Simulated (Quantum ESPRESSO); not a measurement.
# Bilayer T-TiS2: surface electronic structure

Aim: the bands that angle-resolved photoemission would see on bilayer T-TiS2, and the vacuum level.

Method: DFT, PBE, plane waves, ultrasoft GBRV pseudopotentials, scalar-relativistic, in Quantum ESPRESSO 7.5.

Report form: the programs' logs are mostly left out.

## 1. The structure

The structure is trigonal, space group P3m1 (No. 156). Conventional cell: a = 3.426 Å, b = 3.426 Å, c = 18.052 Å, α = 90.00°, β = 90.00°, γ = 120.00°. Nearest to Ti lie 6 S at 2.42 to 2.43 Å. Ti has 6 S at 2.42 to 2.43 Å nearest. Ti has 6 S at 2.42 Å nearest. Nearest to S lie 3 Ti at 2.42 Å. S has 3 Ti at 2.42 Å nearest. Nearest to S lie 3 Ti at 2.43 Å. Farther neighbours and most contacts between anions are not listed.

Coordinates:

```cif
data_structure
_symmetry_space_group_name_H-M 'P 1'
_symmetry_Int_Tables_number 1
_cell_length_a 3.4257
_cell_length_b 3.4257
_cell_length_c 18.0518
_cell_angle_alpha 90.000
_cell_angle_beta 90.000
_cell_angle_gamma 120.000
_cell_volume 183.47
loop_
_atom_site_label
_atom_site_type_symbol
_atom_site_fract_x
_atom_site_fract_y
_atom_site_fract_z
_atom_site_occupancy
Ti1 Ti 0.33333 0.66667 0.16314 1
Ti2 Ti 0.33333 0.66667 0.83708 1
Ti3 Ti 0.33333 0.66667 0.49979 1
S4 S 0.00000 0.00000 0.42209 1
S5 S 0.00000 0.00000 0.08559 1
S6 S 0.00000 0.00000 0.75928 1
S7 S 0.66667 0.33333 0.24088 1
S8 S 0.66667 0.33333 0.91468 1
S9 S 0.66667 0.33333 0.57746 1
```

## 2. The crystal that the slab is cut from: self-consistent run

The crystal itself, as given and without relaxation, is the reference for what the surface changes.

scf.in reads:

```
&control
  calculation = 'scf'
  prefix = 'pes'
  outdir = './tmp'
  pseudo_dir = './pp'
  tprnfor = .true.
  tstress = .true.
/
&system
  ibrav = 0
  nat = 9
  ntyp = 2
  ecutwfc = 40.0
  ecutrho = 200.0
  occupations = 'smearing'
  nbnd = 48
  smearing = 'fd'
  degauss = 0.00367
/
&electrons
  conv_thr = 9e-09
  mixing_beta = 0.5
  electron_maxstep = 120
/
ATOMIC_SPECIES
Ti 47.8670 ti_pbe_v1.4.uspp.F.UPF
S 32.0600 s_pbe_v1.4.uspp.F.UPF
CELL_PARAMETERS angstrom
 3.425741693 0.000000000 0.000000000
 -1.712870846 2.966779333 0.000000000
 0.000000000 0.000000000 18.051764491
ATOMIC_POSITIONS crystal
Ti 0.333333333 0.666666667 0.163140890
Ti 0.333333333 0.666666667 0.837081630
Ti 0.333333333 0.666666667 0.499787610
S 0.000000000 0.000000000 0.422094390
S 0.000000000 0.000000000 0.085594680
S 0.000000000 0.000000000 0.759283810
S 0.666666667 0.333333333 0.240879460
S 0.666666667 0.333333333 0.914682480
S 0.666666667 0.333333333 0.577455040
K_POINTS automatic
12 12 4 0 0 0
```

On the command line:

```console
$ OMP_NUM_THREADS=1 mpirun -n 8 pw.x -nk 8 -in scf.in > scf.out
```

It took 94 s on 8 MPI ranks of Arm Neoverse V2, shared host.

Numbers from this step:

* free energy: -6846.3929 eV
* Fermi energy: 6.957 eV
* pressure: 0.5740 GPa

The run ends at a pressure of 0.57 GPa, with forces up to 0.13 eV/Å.

## 3. The crystal that the slab is cut from: levels for the DOS

The levels for the density of states are solved on the fixed potential, without another SCF cycle.

nscf.in, as its differences from scf.in of step 2:

```diff
@@ -1,3 +1,3 @@
 &control
-  calculation = 'scf'
+  calculation = 'nscf'
   prefix = 'pes'
@@ -5,4 +5,3 @@
   pseudo_dir = './pp'
-  tprnfor = .true.
-  tstress = .true.
+  verbosity = 'high'
 /
@@ -23,2 +22,3 @@
   electron_maxstep = 120
+  diago_full_acc = .true.
 /
@@ -42,2 +42,2 @@
 K_POINTS automatic
-12 12 4 0 0 0
+18 18 4 0 0 0
```

On the command line:

```console
$ OMP_NUM_THREADS=1 mpirun -n 8 pw.x -nk 8 -in nscf.in > nscf.out
```

The job ended after 1.8 min (8 MPI ranks; 15 min of CPU time).

Numbers from this step:

```yaml
fermi_energy: 6.939 eV
```

## 4. Projected DOS and spectra

projwfc.x splits the states by atom and shell, which the spectra need, since each shell has its own cross section.

projwfc.in reads:

```
&projwfc
  prefix = 'pes'
  outdir = './tmp'
  filpdos = 'pes'
  ngauss = 0
  degauss = 0.00735
  DeltaE = 0.05
  Emin = -23.06
  Emax = 18.94
/
```

On the command line:

```console
$ OMP_NUM_THREADS=1 mpirun -n 8 projwfc.x -nk 8 -in projwfc.in > projwfc.out
```

Run time: 3.4 s. Hardware: 8 MPI ranks.

This step gave:

| Quantity | Value |
| --- | --- |
| zero of energy | Fermi level |
| share of occupied states in no projected shell | 0.0111 of the occupied states in the window |
| DOS at the Fermi level | 0.4894 states/eV/cell |

The spectra weight each projected shell by its atomic cross section (Dirac–Hartree–Slater) and angular factor, for unpolarised light with the analyser at 60° from the beam. Broadening, on top of any smearing of the DOS itself: a Gaussian of 0.1 eV and a Lorentzian of 0.05 eV plus 0.05 times the binding energy (full widths), Fermi edge at 20 K. Curves are cut 10 eV under the photon energy, above any shell that the free atom's threshold puts out of reach, or at the lower edge of the window: 10.9 eV at 21.2 eV, 15.3 eV at 40.8 eV, 15.3 eV at 1486.7 eV and 15.3 eV at 8047.8 eV. Dipole terms alone, which is rough above 3 keV; no background, satellites or final-state effects.

How the area divides among the shells (%):

| shell | 21.2 eV | 40.8 eV | 1486.7 eV | 8047.8 eV |
| --- | --- | --- | --- | --- |
| Ti 4s | 0.1 | 0.5 | 2.0 | 3.9 |
| Ti 3d | 33.6 | 68.2 | 3.2 | 0.3 |
| S 3s | 0.0 | 12.8 | 58.6 | 84.9 |
| S 3p | 66.2 | 18.5 | 36.1 | 10.8 |

Cross sections used, in Mb an electron:

| shell | 21.2 eV | 40.8 eV | 1486.7 eV | 8047.8 eV |
| --- | --- | --- | --- | --- |
| Ti 4s | 0.081 | 0.061 | 2.3e-4 | 4.7e-6 |
| Ti 3d | 2.5 | 2.0 | 9.2e-5 | 7.8e-8 |
| S 3s | - | 0.21 | 9.8e-4 | 1.5e-5 |
| S 3p | 1.1 | 0.14 | 2.5e-4 | 8.4e-7 |

The DOS rests on a finite mesh, so a small value at the Fermi level is uncertain. At the Fermi level the DOS is 0.49 states/eV a cell, a small value.

## 5. Relaxation

System of this step: TiS2. The cell holds 6 atoms: 4 S and 2 Ti. Its edges and angles: a = 3.426 Å, b = 3.426 Å, c = 23.879 Å, α = 90.0°, β = 90.0°, γ = 120.0°. It derives from TiS2. How the cell was made: sheets cut from a layered crystal; 2 sheets. Regions: L1, 1 atom (1 S); L2, 1 atom (1 Ti); L3, 1 atom (1 S); rest, 3 atoms (2 S and 1 Ti). Vacuum lies along c.

Levels and vacuum steps follow bond lengths, so the atoms are relaxed first. A dispersion term is on, which sets the spacing of the sheets.

relax.in reads:

```
&control
  calculation = 'relax'
  prefix = 'pes'
  outdir = './tmp'
  pseudo_dir = './pp'
  tprnfor = .true.
  nstep = 45
  forc_conv_thr = 0.00117
/
&system
  ibrav = 0
  nat = 6
  ntyp = 2
  ecutwfc = 40.0
  ecutrho = 200.0
  occupations = 'smearing'
  nbnd = 32
  smearing = 'fd'
  degauss = 0.00367
  vdw_corr = 'dft-d3'
  dftd3_version = 4
/
&electrons
  conv_thr = 6e-09
  mixing_beta = 0.3
  electron_maxstep = 120
  mixing_mode = 'local-TF'
/
&ions
/
ATOMIC_SPECIES
S 32.0600 s_pbe_v1.4.uspp.F.UPF
Ti 47.8670 ti_pbe_v1.4.uspp.F.UPF
CELL_PARAMETERS angstrom
 3.425741693 0.000000000 0.000000000
 -1.712870846 2.966779333 0.000000000
 0.000000000 0.000000000 23.878947381
ATOMIC_POSITIONS crystal
S 0.666666667 0.333333333 0.685915804
Ti 0.333333333 0.666666667 0.627201567
S 0.000000000 0.000000000 0.568467835
S 0.666666667 0.333333333 0.431474810
Ti 0.333333333 0.666666667 0.372706794
S 0.000000000 0.000000000 0.314084196
K_POINTS automatic
12 12 1 0 0 0
```

On the command line:

```console
$ OMP_NUM_THREADS=1 mpirun -n 8 pw.x -nk 8 -in relax.in > relax.out
```

The job ended after 7.5 min (8 MPI ranks; 60 min of CPU time).

Step by step:

| step | energy less that of the first step (eV) | largest force (eV/Å) |
| --- | --- | --- |
| 1 | 0.0000 | 0.1234 |
| 2 | -0.0010 | 0.1057 |
| 3 | -0.0018 | 0.0883 |
| 4 | -0.0027 | 0.0632 |
| 5 | -0.0034 | 0.0730 |
| 6 | -0.0040 | 0.1119 |
| 7 | -0.0048 | 0.1389 |
| 8 | -0.0062 | 0.1650 |
| 9 | -0.0085 | 0.1908 |
| 10 | -0.0122 | 0.2176 |
| 11 | -0.0177 | 0.2457 |
| 12 | -0.0254 | 0.2664 |
| 13 | -0.0323 | 0.3094 |
| 14 | -0.0377 | 0.2407 |
| 15 | -0.0421 | 0.1537 |
| 16 | -0.0448 | 0.0187 |
| 17 | -0.0448 | 0.0108 |

The atoms that moved most (Å):

| atom | dx | dy | dz | length |
| --- | --- | --- | --- | --- |
| Ti5 | 0.000 | 0.000 | 0.260 | 0.260 |
| Ti2 | 0.000 | 0.000 | -0.259 | 0.259 |
| S4 | 0.000 | 0.000 | 0.259 | 0.259 |
| S3 | 0.000 | 0.000 | -0.259 | 0.259 |
| S1 | 0.000 | 0.000 | -0.252 | 0.252 |
| S6 | 0.000 | 0.000 | 0.251 | 0.251 |

The relaxed structure:

```xyz
6
Lattice="3.4257 0.0000 0.0000 -1.7129 2.9668 0.0000 0.0000 0.0000 23.8789" Properties=species:S:1:pos:R:3
S     1.7129    0.9889   16.1268
Ti    0.0000    1.9779   14.7175
S     0.0000    0.0000   13.3158
S     1.7129    0.9889   10.5621
Ti    0.0000    1.9779    9.1600
S     0.0000    0.0000    7.7511
```

This step gave:

* free energy: -4566.1162 eV
* Fermi energy: 0.6057 eV

The relaxation ends 7.5 meV an atom lower, with a largest force of 0.011 eV/Å.

## 6. Self-consistent run

The self-consistent run comes first.

scf.in reads:

```
&control
  calculation = 'scf'
  prefix = 'pes'
  outdir = './tmp'
  pseudo_dir = './pp'
  tprnfor = .true.
/
&system
  ibrav = 0
  nat = 6
  ntyp = 2
  ecutwfc = 40.0
  ecutrho = 200.0
  occupations = 'smearing'
  nbnd = 32
  smearing = 'fd'
  degauss = 0.00367
/
&electrons
  conv_thr = 6e-09
  mixing_beta = 0.3
  electron_maxstep = 120
  mixing_mode = 'local-TF'
/
ATOMIC_SPECIES
S 32.0600 s_pbe_v1.4.uspp.F.UPF
Ti 47.8670 ti_pbe_v1.4.uspp.F.UPF
CELL_PARAMETERS angstrom
 3.425741900 0.000000000 0.000000000
 -1.712870950 2.966778130 0.000000000
 0.000000000 0.000000000 23.878948940
ATOMIC_POSITIONS crystal
S 0.666666670 0.333333330 0.675354620
Ti 0.333333330 0.666666670 0.616337610
S 0.000000000 0.000000000 0.557637420
S 0.666666670 0.333333330 0.442318590
Ti 0.333333330 0.666666670 0.383602180
S 0.000000000 0.000000000 0.324600580
K_POINTS automatic
12 12 1 0 0 0
```

On the command line:

```console
$ OMP_NUM_THREADS=1 mpirun -n 8 pw.x -nk 8 -in scf.in > scf.out
```

The job ended after 31 s (8 MPI ranks; 4.2 min of CPU time).

This step gave:

```
free energy  : -4564.2167 eV
Fermi energy : 0.6058 eV
```

## 7. Planar potential and vacuum level

pp.x writes the bare plus Hartree potential and average.x takes its planar mean, whose flat part in the vacuum is the vacuum level.

pp.in reads:

```
&inputpp
  prefix = 'pes'
  outdir = './tmp'
  filplot = 'v.dat'
  plot_num = 11
/
```

average.in reads:

```
1
v.dat
1.0
400
3
3.779
```

On the command line:

```console
$ OMP_NUM_THREADS=1 pp.x -in pp.in > pp.out
$ OMP_NUM_THREADS=1 average.x < average.in > average.out
```

Elapsed: 1.9 s, on 1 MPI rank.

The planar mean, electrostatic potential oscillates, so the rows of the table below give means over windows of 1 Å about each position, cut where the curve ends. Its maxima inside the range that stand out by 2 % of the span (Å: eV): 8.4: -5.75, 9.9: -5.91, 11.9: 4.65, 14.0: -5.92, 15.5: -5.74. Its minima: 7.8: -11.1, 9.1: -14.2, 10.5: -11.2, 13.4: -11.2, 14.7: -14.2, 16.1: -11.1.

From the Fermi level. The planar mean, electrostatic potential by z; means over each step:

| z (Å) | planar mean, electrostatic potential (eV) |
| --- | --- |
| 0 | 5.86 |
| 1 | 5.86 |
| 2 | 5.86 |
| 3 | 5.86 |
| 4 | 5.86 |
| 5 | 5.84 |
| 6 | 5.60 |
| 7 | 0.395 |
| 8 | -8.77 |
| 9 | -11.4 |
| 10 | -8.27 |
| 11 | -4.29 |
| 12 | 4.06 |
| 13 | -5.98 |
| 14 | -8.37 |
| 15 | -10.7 |
| 16 | -8.90 |
| 17 | 1.88 |
| 18 | 5.68 |
| 19 | 5.85 |
| 20 | 5.86 |
| 21 | 5.86 |
| 22 | 5.86 |
| 23 | 5.86 |

## 8. Bands by layer

The bands are solved at chosen points on the fixed potential, and their plane-wave coefficients give each state's share by layer.

bands.in, as its differences from scf.in of step 6:

```diff
@@ -1,3 +1,3 @@
 &control
-  calculation = 'scf'
+  calculation = 'bands'
   prefix = 'pes'
@@ -5,3 +5,3 @@
   pseudo_dir = './pp'
-  tprnfor = .true.
+  verbosity = 'high'
 /
@@ -23,2 +23,3 @@
   mixing_mode = 'local-TF'
+  diago_full_acc = .true.
 /
@@ -38,3 +39,12 @@
 S 0.000000000 0.000000000 0.324600580
-K_POINTS automatic
-12 12 1 0 0 0
+K_POINTS crystal
+48
+ 0.33333333 0.33333333 0.00000000 1
+ 0.31666667 0.31666667 0.00000000 1
+ 0.30000000 0.30000000 0.00000000 1
+ 0.28333333 0.28333333 0.00000000 1
+ 0.26666667 0.26666667 0.00000000 1
+ 0.25000000 0.25000000 0.00000000 1
+ ! [... 40 more points ...]
+ 0.36666667 0.26666667 0.00000000 1
+ 0.35000000 0.30000000 0.00000000 1
```

On the command line:

```console
$ OMP_NUM_THREADS=1 mpirun -n 8 pw.x -nk 8 -in bands.in > bands.out
```

Elapsed: 29 s, on 8 MPI ranks; 3.9 min of CPU time.

A(k,E), total over k along the path and E. Zero: Fermi level.

Ten even steps from '_' (0.0 eV⁻¹) to '@' (6.9 eV⁻¹), each cell a mean:
```
..::--========--::..__________..--::::..____________..::::..
__________......______________________....__________________
**********++++==--::::..____::::--==++****++++++++****##****
******++++++++++++++--==--====++**++==----==========--==++**
::::--======++++++##%%**==**%%++--....____________::====--::
________________......++@@**::::----======------==--..______
__________________..::%%@@%%--....______......::..__________
____________..::::==%%++--==%%**==--::______________________
________..==----****--______::++++****++==--::::..__________
____..====..::==----::::::::::--::..::++++++++++**==::..____
******::::====----______..______--..__....--------**********
%%######%%##++========++**++======##********######**######%%
..::--**++--====--==++++==++++==::::==::::--------==++++::..
::==--....++++====--..______..::======++--::..........::==::
@@**==++**++==--::::::::::::::::::--====------------====**@@
==++++++--::::::::....________..::::::--==::..........==++==
__________________....::::::::..________..--==----====::____
____________________________________________......__________
____________________________________________________________
____________________________________________________________
____________________________________________________________
____________________________________________________________
```
Columns: k along the path (Å⁻¹) from 0 to 2.89; rows upwards: E (eV) from -7.7 to 2.97.

A(k,E), top over k along the path and E. Zero: Fermi level.

Ten even steps from '0' (0.01 eV⁻¹) to '9' (2.25 eV⁻¹), each cell a mean:
```
123344332100000132210000001221
000011110000000000111111100000
787776543210001235667777778887
877655555533333566544555554567
223455556797468631100000024432
000000001115962234444333431000
000000000126773100001112100000
000000122474237532200000000000
000013325530002456543222100000
001331143322122321244444532100
565213433000100021001233355555
766776433344554446555556667677
113542432355445422322333334421
233115554310001244453211111232
964564332222222223333333333458
233321111100000111122111111332
000000000011111000001232233100
000000000000000000000001100000
000000000000000000000000000000
000000000000000000000000000000
000000000000000000000000000000
000000000000000000000000000000
```
Columns: k along the path (Å⁻¹) from 0 to 2.89; rows upwards: E (eV) from -7.7 to 2.97.

A(k,E), middle over k along the path and E. Zero: Fermi level.

Ten even steps from '0' (0.00 eV⁻¹) to '9' (1.14 eV⁻¹), each cell a mean:
```
112233321100000121100000000110
000000000000000000000000000000
221111122221001222211000001122
112222222223332222110000000111
000111112232112210000000011100
000000000001211011222222210000
000000000115652110000011000000
000000233465346543200000000000
000015434530002445544322100000
001541122222222210244455543100
777312222000100021001322256677
987565321111211124334566655789
113642321221112211222344456411
123113332100000123332111111231
642244321122222112333222222236
455543344310001244444111111354
000000000134443200001333333100
000000000000000000000001100000
000000000000000000000000000000
000000000000000000000000000000
000000000000000000000000000000
000000000000000000000000000000
```
Columns: k along the path (Å⁻¹) from 0 to 2.89; rows upwards: E (eV) from -7.7 to 2.97.

Peaks of A(k,E) at the labelled points: for each region the eleven nearest the zero at most, each over 6 % of that point's highest, and the highest may be left out; weight and spread sum the levels within three half widths or 0.3 eV, so near peaks share levels. Peaks of the spectral function, the first 40 of 73 rows:

| point | weight on | E (eV) | A (1/eV) | weight near the peak | rms spread of levels (eV) |
| --- | --- | --- | --- | --- | --- |
| K | total | -4.32 | 8.577 | 5 | 0.119 |
| K | total | -4.08 | 9.315 | 6 | 0.157 |
| K | total | -2.78 | 4.381 | 3 | 0.14 |
| K | total | -2.48 | 9.725 | 5 | 0.117 |
| K | total | -2.26 | 8.175 | 5 | 0.117 |
| K | total | 1.1 | 6.861 | 2 | 0.007 |
| K | total | 1.54 | 8.516 | 4 | 0.083 |
| K | total | 1.68 | 8.406 | 4 | 0.083 |
| K | top | -4.08 | 3.252 | 1.597 | 0.137 |
| K | top | -2.78 | 1.378 | 0.919 | 0.142 |
| K | top | -2.48 | 2.746 | 1.442 | 0.12 |
| K | top | -2.24 | 2.472 | 1.442 | 0.12 |
| K | top | 1.1 | 2.521 | 0.733 | 0.007 |
| K | top | 1.54 | 3.238 | 1.534 | 0.083 |
| K | top | 1.68 | 3.238 | 1.534 | 0.083 |
| K | middle | -4.32 | 1.54 | 0.653 | 0.091 |
| K | middle | -2.78 | 0.676 | 0.636 | 0.121 |
| K | middle | -2.48 | 2.081 | 1 | 0.118 |
| K | middle | -2.26 | 1.487 | 1 | 0.118 |
| K | middle | 1.54 | 0.584 | 0.252 | 0.081 |
| Γ | total | -5.02 | 3.269 | 1 | 0 |
| Γ | total | -4.16 | 3.315 | 1 | 0 |
| Γ | total | -2.82 | 12.56 | 4 | 0.015 |
| Γ | total | -1.84 | 3.406 | 1 | 0 |
| Γ | total | -0.62 | 3.739 | 1 | 0 |
| Γ | total | -0.02 | 10.55 | 4 | 0.054 |
| Γ | total | 0.46 | 13.33 | 4 | 0.006 |
| Γ | total | 1.06 | 3.884 | 1 | 0 |
| Γ | total | 1.42 | 3.645 | 1 | 0 |
| Γ | top | -5.02 | 0.854 | 0.259 | 0 |
| Γ | top | -4.16 | 1.215 | 0.37 | 0 |
| Γ | top | -2.82 | 3.906 | 1.244 | 0.015 |
| Γ | top | -1.84 | 1.057 | 0.311 | 0 |
| Γ | top | -0.62 | 1.047 | 0.279 | 0 |
| Γ | top | -0.02 | 2.796 | 1.036 | 0.054 |
| Γ | top | 0.46 | 4.766 | 1.449 | 0.006 |
| Γ | top | 1.06 | 1.249 | 0.325 | 0 |
| Γ | top | 1.42 | 0.934 | 0.246 | 0 |
| Γ | middle | -5.02 | 0.958 | 0.298 | 0 |
| Γ | middle | -4.16 | 0.486 | 0.147 | 0 |

States with weight above 0.08 nearest the zero at K of the zone, within the window kept, -5.3 to 3.0 eV (levels that the program groups as degenerate share a row):

| E (eV) | weight, total | weight, top | weight, middle |
| --- | --- | --- | --- |
| -4.07 | 1.00 | 0.80 | 0.03 |
| -3.90 | 1.00 | 0.30 | 0.08 |
| -2.79 | 1.00 | 0.33 | 0.13 |
| -2.50 | 2.00 | 0.59 | 0.50 |
| -2.41 | 1.00 | 0.22 | 0.14 |
| -2.24 | 2.00 | 0.62 | 0.36 |
| 1.09 | 1.00 | 0.36 | 0.01 |
| 1.10 | 1.00 | 0.38 | 0.01 |
| 1.53 | 2.00 | 0.76 | 0.15 |
| 1.70 | 2.00 | 0.78 | 0.10 |

States with weight above 0.08 nearest the zero at Γ of the zone, within the window kept, -5.3 to 3.0 eV (levels that the program groups as degenerate share a row):

| E (eV) | weight, total | weight, top | weight, middle |
| --- | --- | --- | --- |
| -2.83 | 2.00 | 0.61 | 0.11 |
| -2.81 | 2.00 | 0.63 | 0.10 |
| -1.83 | 1.00 | 0.31 | 0.20 |
| -0.62 | 1.00 | 0.28 | 0.23 |
| -0.09 | 2.00 | 0.52 | 0.27 |
| 0.02 | 2.00 | 0.52 | 0.24 |
| 0.45 | 2.00 | 0.71 | 0.02 |
| 0.46 | 2.00 | 0.74 | 0.02 |
| 1.06 | 1.00 | 0.33 | 0.08 |
| 1.42 | 1.00 | 0.25 | 0.21 |

States with weight above 0.08 nearest the zero at M of the zone, within the window kept, -5.3 to 3.0 eV (levels that the program groups as degenerate share a row):

| E (eV) | weight, total | weight, top | weight, middle |
| --- | --- | --- | --- |
| -2.21 | 1.00 | 0.37 | 0.13 |
| -1.54 | 1.00 | 0.30 | 0.11 |
| -1.51 | 1.00 | 0.27 | 0.24 |
| -1.35 | 1.00 | 0.26 | 0.10 |
| 0.07 | 1.00 | 0.34 | 0.07 |
| 0.20 | 1.00 | 0.28 | 0.15 |
| 1.47 | 1.00 | 0.39 | 0.00 |
| 1.47 | 1.00 | 0.49 | 0.00 |
| 1.83 | 1.00 | 0.39 | 0.01 |
| 1.85 | 1.00 | 0.40 | 0.01 |

## 9. Before relaxation: self-consistent run

The unrelaxed cell shows how much of the result comes from relaxation.

scf.in reads:

```
&control
  calculation = 'scf'
  prefix = 'pes'
  outdir = './tmp'
  pseudo_dir = './pp'
  tprnfor = .true.
/
&system
  ibrav = 0
  nat = 6
  ntyp = 2
  ecutwfc = 40.0
  ecutrho = 200.0
  occupations = 'smearing'
  nbnd = 32
  smearing = 'fd'
  degauss = 0.00367
/
&electrons
  conv_thr = 6e-09
  mixing_beta = 0.3
  electron_maxstep = 120
  mixing_mode = 'local-TF'
/
ATOMIC_SPECIES
S 32.0600 s_pbe_v1.4.uspp.F.UPF
Ti 47.8670 ti_pbe_v1.4.uspp.F.UPF
CELL_PARAMETERS angstrom
 3.425741693 0.000000000 0.000000000
 -1.712870846 2.966779333 0.000000000
 0.000000000 0.000000000 23.878947381
ATOMIC_POSITIONS crystal
S 0.666666667 0.333333333 0.685915804
Ti 0.333333333 0.666666667 0.627201567
S 0.000000000 0.000000000 0.568467835
S 0.666666667 0.333333333 0.431474810
Ti 0.333333333 0.666666667 0.372706794
S 0.000000000 0.000000000 0.314084196
K_POINTS automatic
12 12 1 0 0 0
```

On the command line:

```console
$ OMP_NUM_THREADS=1 mpirun -n 8 pw.x -nk 8 -in scf.in > scf.out
```

The job ended after 32 s (8 MPI ranks).

Numbers from this step:

| Item | Value |
| --- | --- |
| free energy | -4564.2627 eV |
| Fermi energy | 0.6253 eV |
| gap on the k-mesh | 0.07863 eV |

(Part 1 of 2 ends here.)

[Logs are printed without paths, hosts, clocks, repeated set-up lines and the standing remarks that a program may print on its own settings, such as how far it seeks lower states.]

[Hosts, paths, dates, database ids (printed as entryN), source tags and the programs' standing remarks are cut or masked in the printed files.]

[Maps of the electrostatic potential energy from the unnamed code leave out the sawtooth potential of an applied field or a dipole correction, so their vacuum need not be flat; work functions include it.]
